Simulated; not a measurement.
# The self-interstitial Li_i (8-fold void) in LiF (Fm-3m) at charge 0, part 2 of 3

Wanted: the geometry of Li_i (8-fold void) at charge 0 in LiF (Fm-3m), and the states that it brings. We take a cell of 54 host atoms with 1 Li put in.

Plane-wave PAW DFT, PBEsol and HSE06; relaxation and single points of a defect supercell.

So far: The structure; Relaxing the atoms, PBEsol.

### 3. Relaxing the atoms, HSE06

Level of this step: plane-wave PAW DFT, HSE06; relaxation of all atoms of a supercell; PAW set soft_1.

A change of functional changes the forces, most of all where a carrier localises, so the structure is relaxed again under HSE06.

The sampling is now the zone centre alone.

The input, q0_M1.hrelax/input.yaml:

```yaml
crystal:
  checkpoint: "../q0_M1.relax.run"
  host: checkpoint
basis:
  ecutwfc: 420
  xc_grid: 2
hamiltonian:
  xc: hse06
  pseudopotentials: { kind: paw, paw: { folder: soft_1 } }
kpoints:
  mp_grid: { grid: [1, 1, 1] }
magnetization:
  spin_polarized: true
  initial_magnetization: 1
  spin_locking: { lock_magnetization: hard }
scf:
  occupations: { method: fixed }
  max_iter: 80
output:
  forces: true
  charged_corrections:
    epsilon: 2.09
    static_epsilon: 9.46
    defect_position: [0.083333, 0.75, 0.75]
relax:
  f_tol: 0.03
  max_steps: 40
  escape_saddle: false
checkpoint:
  read: "../q0_M1.relax.run"
  write: "../q0_M1.hrelax.run"
  compress: false
  write_wavefunctions: true
  write_every: 100000
```

On the command line:

```console
dft run input.yaml --threads 8 --pin off --max-ram 18841MiB --backend cpu --events-out ev --progress --plain --runs-dir out
```

Numbers of over 12 decimals in the logs are rounded to 6 here.

Log:

```text
[...]
Warning: checkpoint.read: hamiltonian.xc differs: saved pbesol, current hse06; the SCF iterates under this deck's functional from the saved state
crystal.checkpoint: the structure is that of <dir>, a `relax` run, at its step 6: its result, under pbesol at a charge of 0 e; 55 atoms read, 0 with a starting moment; this deck's functional is hse06; crystal.structure_sha256 for this input is
exact exchange: scf.exx.singularity resolves to wigner_seitz, which cuts the screened interaction at the faces of the exchange supercell's Wigner-Seitz cell, so that each pair interacts once, at the shortest of its separations (the periodic images that this [...]
[...]
davidson cushion auto → on  (no smearing: the cushion is to keep the highest requested band from converging to the state above it; pin scf.eigensolver.cushion to override)
Crystal: 55 atoms, lattice volume = 434.138 Å³
Basis set: ecut = 420 eV, 8441 PW (Γ), exchange–correlation on 120×120×120 points (8 copies of the dense FFT grid, shifted against one another)
Bands: 192, of which v1, the nominal top of the filled ones, is band 137 counted from 1 (136 counted from 0)
Symmetry: 1 space group operations
[...]
k-points: 1
[...]
Starting moments: Σ|m| = 1 μB on 55 of 55 sites; this step starts from the density that it was given
[...]
iter 1 solved again at ethr=2.21e-4 eV; its pass at ethr=1.00e-1 eV (dr2=6.04e-1 eV) is discarded
[...]
SCF iter   7: F=-27635.608284 eV  HF=-27635.608284 eV  |F-HF|=1.54e-8  |Δ(HF+E_count)|=   1.50e-6  Δρ=3.00e-6 (↑2.51e-6 ↓3.00e-6)  dr2=4.32e-8  dr2_m=1.69e-8  M=1.000 μB ∫|m|=1.026 μB  ethr=2.38e-10  ⟨swp⟩=5.0  Hψ=1232  notcnv=0
SCF 1 converged in 7 iterations: F = -27635.608284 eV  dr2 = 4.32e-8
[...]
Exchange kernel: α = 0.2500, screened, ω = 0.2079 Å⁻¹, Wigner–Seitz truncation, v(0) = 756.1773 eV·Å³, q-mesh 1×1×1, nearest image of the exchange supercell L = 8.50 Å, pair-density grid 36×36×36, without the augmentation charges, whose exchange is taken in [...]
Frozen-core exchange: fock
[...]
SCF iter   7: F=-27634.138183 eV  HF=-27634.138183 eV  |F-HF|=5.02e-9  |Δ(HF+E_count)|=   8.29e-6  Δρ=5.50e-6 (↑5.50e-6 ↓3.69e-6)  dr2=2.89e-7  dr2_m=1.23e-8  M=1.000 μB ∫|m|=1.032 μB  ethr=1.66e-8  ⟨swp⟩=4.0  Hψ=1099  notcnv=0
SCF 2 stopped early in 7 iterations: F = -27634.138183 eV  dr2 = 2.89e-7
  Residual-converged pass: ⟨swp⟩=3.0  Hψ=844  notcnv=0  max |occ|·‖R‖ = 5.6e-6 eV (tolerance 6.7e-6 eV)  dr2=2.84e-7  dr2_m=1.21e-8  dr2_onsite=2.00e-8  max |Δocc| = 0.0e0
hybrid outer 1: dexx = +6.327e-2 eV, tail = 1.15e-4 eV
SCF iter   1: F=—  HF=-27634.139962 eV  |F-HF|=—  |Δ(HF+E_count)|=         —  Δρ=2.01e-5 (↑2.01e-5 ↓1.98e-5)  dr2=2.80e-6  dr2_m=2.46e-9  M=1.000 μB ∫|m|=1.032 μB  β_m=0.30  ethr=2.11e-7  ⟨swp⟩=3.0  Hψ=1009  notcnv=0
[...]
SCF iter   4: F=-27634.139963 eV  HF=-27634.139963 eV  |F-HF|=1.45e-8  |Δ(HF+E_count)|=   8.85e-8  Δρ=2.15e-6 (↑2.15e-6 ↓2.09e-6)  dr2=3.26e-8  dr2_m=9.66e-11  M=1.000 μB ∫|m|=1.032 μB  ethr=1.04e-10  ⟨swp⟩=3.0  Hψ=1132  notcnv=0
SCF 3 converged in 4 iterations: F = -27634.139963 eV  dr2 = 3.26e-8
[...]
hybrid outer 2: dexx = +1.013e-6 eV, tail = 9.55e-8 eV, Δε = 8.77e-4 eV (about 2.73e-5 eV left of the loop's levels), ΔF = 1.17e-3 eV/Å (tail 1.93e-4)
WARN: the filled states extend beyond the cell (their overlap across the Brillouin zone is 0.165, against 0 in a metal and nearly 1 for localised states). With one k-point a hybrid's gap, moments and forces can then be wrong. [...]
this state was not tested for a lower state beside it, because the functional holds exact exchange (a hybrid, or Hartree-Fock), whose exchange loop this test does not read (fock_operator); [...]
relax step   1: F+E_penalty+E_count = -27634.13996335 eV  Δ(F+E_penalty+E_count) = +0.000e0 eV  max|allowed force component| = 2.916e-2 eV/Å  Δτ_max = 0.0000 Å  (18 SCF iters, accepted)
hybrid SCF converged: 2 outer / 11 inner (+7 warm-up), last move |dexx| = 1.01e-6 eV, tail = 9.55e-8 eV
Magnetization: 1.0000 μB (137.0000 up, 136.0000 down)
Absolute magnetization: 1.0353 μB (∫|ρ↑−ρ↓|, with the PAW one-centre terms)
[...]
Per-site moments (μB) at R_I (Å): [(0.00542121, 0.818505), (0.00262547, 0.818792), (0.00561928, 0.818791), [... 52 left out ...]
Free energy (F): -27634.139963 eV
[...]
Internal energy: -27634.139963 eV  (E = F + TS)
E sigma→0 (E₀):  -27634.139963 eV
Fermi energy:    10.407303 (↑ 10.407303, ↓ -0.537354) eV
[...]
--- Forces (eV/Å), atoms counted from 1 ---
  atom   1  Li    -0.00301745     0.00602934     0.00448842
  atom   2  F     -0.00069156     0.00196890     0.00144928
  [... 2 atoms left out ...]
  atom   5  Li     0.02757689    -0.02107015     0.02916260
  [... 6 atoms left out ...]
  atom  12  F      0.00055441    -0.00243091     0.00007481
  atom  13  Li     0.02665474     0.02873605    -0.02204369
  [... 2 atoms left out ...]
  atom  16  F      0.00260171     0.00019552    -0.00137697
  atom  17  Li    -0.02818852    -0.02579982    -0.02546072
  atom  18  F     -0.00242320    -0.00724529    -0.00380107
  [... 16 atoms left out ...]
  atom  35  Li    -0.02311046     0.02739728     0.02601710
  [... 18 atoms left out ...]
  atom  54  F      0.00119138    -0.00101318     0.00030345
  atom  55  Li     0.00192928     0.00750643     0.00481690
  max |Σ_I F_I| component: 3.49e-5 eV/Å
--- Band table (eV) ---
[...]
guard bands above this table: 18 of the run's 192 bands. The solve was not asked for them (output.publish_guard_bands: true or output.eigenvalues: true publishes all)
--- Relaxed structure (1 steps of the walk, 1 accepted, 0 SCFs on fresh bases) ---
  F+E_penalty+E_count = -27634.13996335 eV   max|allowed force component| = 2.916e-2 eV/Å
  atoms:
    - { symbol: Li, position: [0.000331, 0.001500, 0.000925] }
    - { symbol: F, position: [0.166830, 0.166862, 0.166183] }
    [... 2 atoms left out ...]
    - { symbol: Li, position: [-0.018228, 0.055817, 0.647393] }
    [... 6 atoms left out ...]
    - { symbol: F, position: [0.168407, 0.497351, 0.833912] }
    - { symbol: Li, position: [-0.018071, 0.648090, 0.054919] }
    [... 2 atoms left out ...]
    - { symbol: F, position: [0.168441, 0.834463, 0.496534] }
    - { symbol: Li, position: [-0.018896, 0.647624, 0.646954] }
    - { symbol: F, position: [0.167889, 0.833534, 0.833215] }
    [... 16 atoms left out ...]
    - { symbol: Li, position: [0.389194, 0.648178, 0.647666] }
    [... 18 atoms left out ...]
    - { symbol: F, position: [0.830940, 0.834425, 0.833907] }
    - { symbol: Li, position: [0.083254, 0.749781, 0.748901] }
```

The job ended after 29 s (8 threads of Arm Neoverse V2, shared host; peak memory 1.3 GiB; 3.4 min of CPU time).

Hardly anything moved in the relaxation; the energy changed by under 0.2 meV an atom.

The largest force component ends at 0.0292 eV/Å, within the tolerance of 0.03 eV/Å.

### 4. Single point on the relaxed structure

Exact exchange opens the gap and lessens the self-interaction that spreads bound carriers; this run is a single point that starts from the saved hybrid relaxation. This run also reports how far each state near the gap is spread, and the spin density at the nuclei.

The input, q0_M1.hyb/input.yaml:

```yaml
crystal:
  checkpoint: "../q0_M1.hrelax.run"
  host: checkpoint
basis:
  ecutwfc: 420
  xc_grid: 2
hamiltonian:
  xc: hse06
  pseudopotentials: { kind: paw, paw: { folder: soft_1 } }
kpoints:
  mp_grid: { grid: [1, 1, 1] }
magnetization:
  spin_polarized: true
  initial_magnetization: 1
  spin_locking: { lock_magnetization: hard }
scf:
  occupations: { method: fixed }
  max_iter: 80
output:
  forces: true
  charged_corrections:
    epsilon: 2.09
    static_epsilon: 9.46
    defect_position: [0.083333, 0.75, 0.75]
  eigenvalues: true
  eigenstates: { localisation: true }
  populations: true
  efg: {}
  write_density: true
  write_potential: true
  volumetric_format: npy
checkpoint:
  read: "../q0_M1.hrelax.run"
  write: "../q0_M1.hyb.run"
  compress: false
  write_wavefunctions: false
  write_every: 100000
```

Log:

```text
[...]
Crystal: 55 atoms, lattice volume = 434.138 Å³
Basis set: ecut = 420 eV, 8441 PW (Γ), exchange–correlation on 120×120×120 points (8 copies of the dense FFT grid, shifted against one another)
Bands: 192, of which v1, the nominal top of the filled ones, is band 137 counted from 1 (136 counted from 0)
Symmetry: 1 space group operations
[...]
k-points: 1
[...]
Stability of the state it starts from, as read at its close in the collinear treatment: not read, because the functional holds exact exchange (a hybrid, or Hartree-Fock), whose exchange loop this test does not read (fock_operator); its run was given moments
[...]
Frozen-core exchange: fock
[...]
atom  35  Li V_zz =    +0.235977   η = 0.0039   by run symmetry: allowed
[...]
atom  54  F  V_zz =    +0.617255   η = 0.0224   by run symmetry: allowed
[...]
atom  55  Li V_zz =    +0.005736   η = 0.2451   by run symmetry: allowed
[...]
--- Band table (eV) ---
[...]
--- Löwdin populations: 55 sites ---
  site symbol       q [e]    m [muB]
     0     Li      2.2288     0.0233
     1      F      7.7477     0.0074
  [... 2 atoms left out ...]
     4     Li      2.2450     0.0460
  [... 6 atoms left out ...]
    11      F      7.7439     0.0148
    12     Li      2.2444     0.0453
  [... 2 atoms left out ...]
    15      F      7.7439     0.0148
    16     Li      2.2471     0.0487
    17      F      7.7438     0.0145
  [... 16 atoms left out ...]
    34     Li      2.2441     0.0449
  [... 18 atoms left out ...]
    53      F      7.7439     0.0149
    54     Li      2.2926     0.0951
  spilling = 0.004982 (of n_electrons = 273.000000)
[key lines of the parts left out:]
Magnetization: 1.0000 μB (137.0000 up, 136.0000 down)
Free energy (F): -27634.139963 eV
Fermi energy:    10.407307 (↑ 10.407307, ↓ -0.537313) eV
```

Elapsed: 26 s, on 8 threads; peak memory 1.2 GiB; 3 min of CPU time.

Reading the cycles: dr2 is the Hartree energy of the density residual (eV), the measure of convergence; HF is the Harris–Foulkes estimate of the energy, which meets the free energy F at convergence.

Under HSE06 at the zone centre alone the largest force component on this structure is 0.03 eV/Å.

States next to the filling edge at the first k-point, on the run's own zero (eigenstates.tsv). The participation number counts the atoms that a state is spread over, of 55; bands count from 0.

```tsv
spin	band	energy (eV)	occupation	participation	largest share on	share
down	130	-0.670	1.00	9.8	F46	0.26
down	131	-0.669	1.00	10.0	F46	0.26
down	132	-0.669	1.00	9.7	F46	0.26
down	133	-0.538	1.00	24.7	F20	0.07
down	134	-0.537	1.00	24.1	F22	0.07
down	135	-0.537	1.00	23.9	F14	0.07
down	136	10.995	0.00	50.4	F54	0.03
down	137	12.387	0.00	37.6	F20	0.04
down	138	12.536	0.00	39.4	F18	0.06
down	139	12.541	0.00	41.0	F54	0.07
down	140	12.542	0.00	39.5	F16	0.05
up	131	-0.677	1.00	9.9	F46	0.26
up	132	-0.677	1.00	9.7	F46	0.26
up	133	-0.545	1.00	24.5	F20	0.07
up	134	-0.544	1.00	23.9	F22	0.07
up	135	-0.544	1.00	23.7	F14	0.07
up	136	10.407	1.00	46.0	F54	0.04
up	137	12.179	0.00	39.1	F20	0.05
up	138	12.298	0.00	37.5	F18	0.06
up	139	12.301	0.00	37.9	F54	0.05
up	140	12.303	0.00	37.1	F52	0.04
up	141	12.648	0.00	32.3	F46	0.09
```

Under HSE06 at the zone centre alone, the highest filled state is spin up, spread over 46 of 55 atoms, and the lowest empty one, 0.59 eV above it, is spin down, spread over 50 of 55 atoms.

Löwdin populations of the atoms near the centre, and their excess over far atoms of the same element, which can also hold differences between inequivalent host sites (the log counts sites from 0):

```tsv
atom	distance from the centre (Å)	electrons	excess
Li55	0.01	2.293	0.070
F18	1.74	7.744	-0.004
F54	1.75	7.744	-0.003
F12	1.75	7.744	-0.003
F16	1.76	7.744	-0.003
Li13	2.12	2.244	0.022
Li5	2.12	2.245	0.023
Li35	2.12	2.244	0.022
```

The largest moments in the atoms' spheres: Li17 0.01, Li5 0.01, Li13 0.01, Li35 0.01, Li55 0.01, Li41 0.01 μB.

Isotropic hyperfine couplings from the contact spin densities (Fermi contact term with core polarisation, no dipolar part), the largest:

```tsv
atom	isotope	distance from the centre (Å)	contact spin density (e/Å³)	A (MHz)
F54	19F	1.75	1.95	1213.1
F16	19F	1.76	1.93	1203.7
F12	19F	1.75	1.92	1197.2
F18	19F	1.74	1.84	1148.0
F40	19F	3.36	0.869	542.0
F52	19F	3.36	0.862	537.7
F44	19F	3.36	0.862	537.6
F28	19F	3.36	0.860	536.4
F48	19F	3.36	0.860	536.0
F10	19F	3.36	0.856	533.9
```

Spin density in the ac plane at fractional y = 0.750, through the centre, with atoms of Li within 0.45 Å of it.

Ten even steps from '0' (-0.09 × 1e-2 e/Å³) to '9' (1.10 × 1e-2 e/Å³), each cell a mean:
```
764333321111111123333578
973101232210001223200258
863000133310101233200026
443110034421100244310102
132110134542100235531001
279333345553211235554434
646336666554321234556677
952247975433321123344579
974126885321121112222357
773102675210011111100124
664110256310101222101013
464100035521100233210102
455310035542100233321001
355532235553211234432112
345543334554321233433212
233343223433321123333211
122222212222221112222211
111001111110011111100111
221000011110001222100012
332111012210110233211101
343210012221000234421001
355421112222111235542112
455543112222211245555323
565543211222211234556655
```
Columns run along a (8.5 Å), rows up along c (8.5 Å). Atoms in or near the plane, at fractional coordinates: Li at (0.08, 0.75).

Valence density in the ac plane at fractional y = 0.750, through the centre, with atoms of Li within 0.45 Å of it. It is the smooth field of the valence electrons, not physical close to the nuclei.

Ten steps, logarithmic in the rise over the least value, from '0' (0.0 e/Å³) to '9' (6.9 e/Å³), each cell a mean:
```
012331133123321321232100
013554211135542111355420
013576420136764101367642
223577531025775300257753
476356531013565310025553
599723321000233210002332
279721110000012100000111
025520000011002310110000
012331001123222431232110
013554201135542222355421
013576420135764201367641
002467531024675310257752
101256531002565310135653
100023321000233210012332
000001110000012100000121
101100121011002210111023
312332132123322421233223
223554222135542222355422
013676420136764101367642
002577530025775310257753
101356531003565310024553
100123321000233210002332
000001210000012100000121
001100121011002210110011
```
Columns run along a (8.5 Å), rows up along c (8.5 Å). Atoms in or near the plane, at fractional coordinates: Li at (0.08, 0.75).

(Part 2 of 3 ends here.)

[Logs are printed without paths, hosts, clocks, repeated set-up lines and the standing remarks that a program may print on its own settings, such as how far it seeks lower states.]

[Hosts, paths, dates, database ids (printed as entryN), source tags and the programs' standing remarks are cut or masked in the printed files.]

[A defect's name tells the site on which it was built; relaxed atoms can leave that site.]

[For some hosts the program warned that the k-mesh of the response run may be too coarse for force constants and the static dielectric constant; such warnings are not shown here.]
